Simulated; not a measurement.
Below: the infrared spectrum of KCdF3 (Pm-3m), space group Pm-3m.

Method: DFT PBEsol, scalar-relativistic, plane waves, PAW; PAW set soft_1. Run with cutoff 420 eV, 8×8×8 k-mesh, 4×4×4 q-mesh, fixed occupations, volume 1.03 of the rest volume, PAW set soft 1. The program's warnings: vibrations at or below zero. The PAW files were made for PBE and serve the other functionals too.

Transverse modes; imaginary modes are left out. Lines of the infrared spectrum (strongest = 100):

```tsv
position (cm⁻¹)	label	relative intensity
51	T2u	0.0
130	T1u	27
396	T1u	100
```

Question: Read off the main features.

5 atoms give 12 optical modes at Γ; symmetry groups them and decides which can show, and 2 distinct lines are stronger than 1 % of the strongest. The crystal has an inversion centre, so only odd (u) modes absorb infrared light. The strongest infrared line lies at 396 cm⁻¹ (T1u), followed by 130 (T1u).

The run (DFPT phonons, PBEsol, KCdF3, 5 atoms, k-mesh 8×8×8, cutoff 420 eV, q-mesh 4×4×4) took 15 min on 4 threads of Arm Neoverse V1, shared host.

[Logs are printed without paths, hosts, clocks, repeated set-up lines and the standing remarks that a program may print on its own settings, such as how far it seeks lower states.]

[Hosts, paths, dates, database ids (printed as entryN), source tags and the programs' standing remarks are cut or masked in the printed files.]
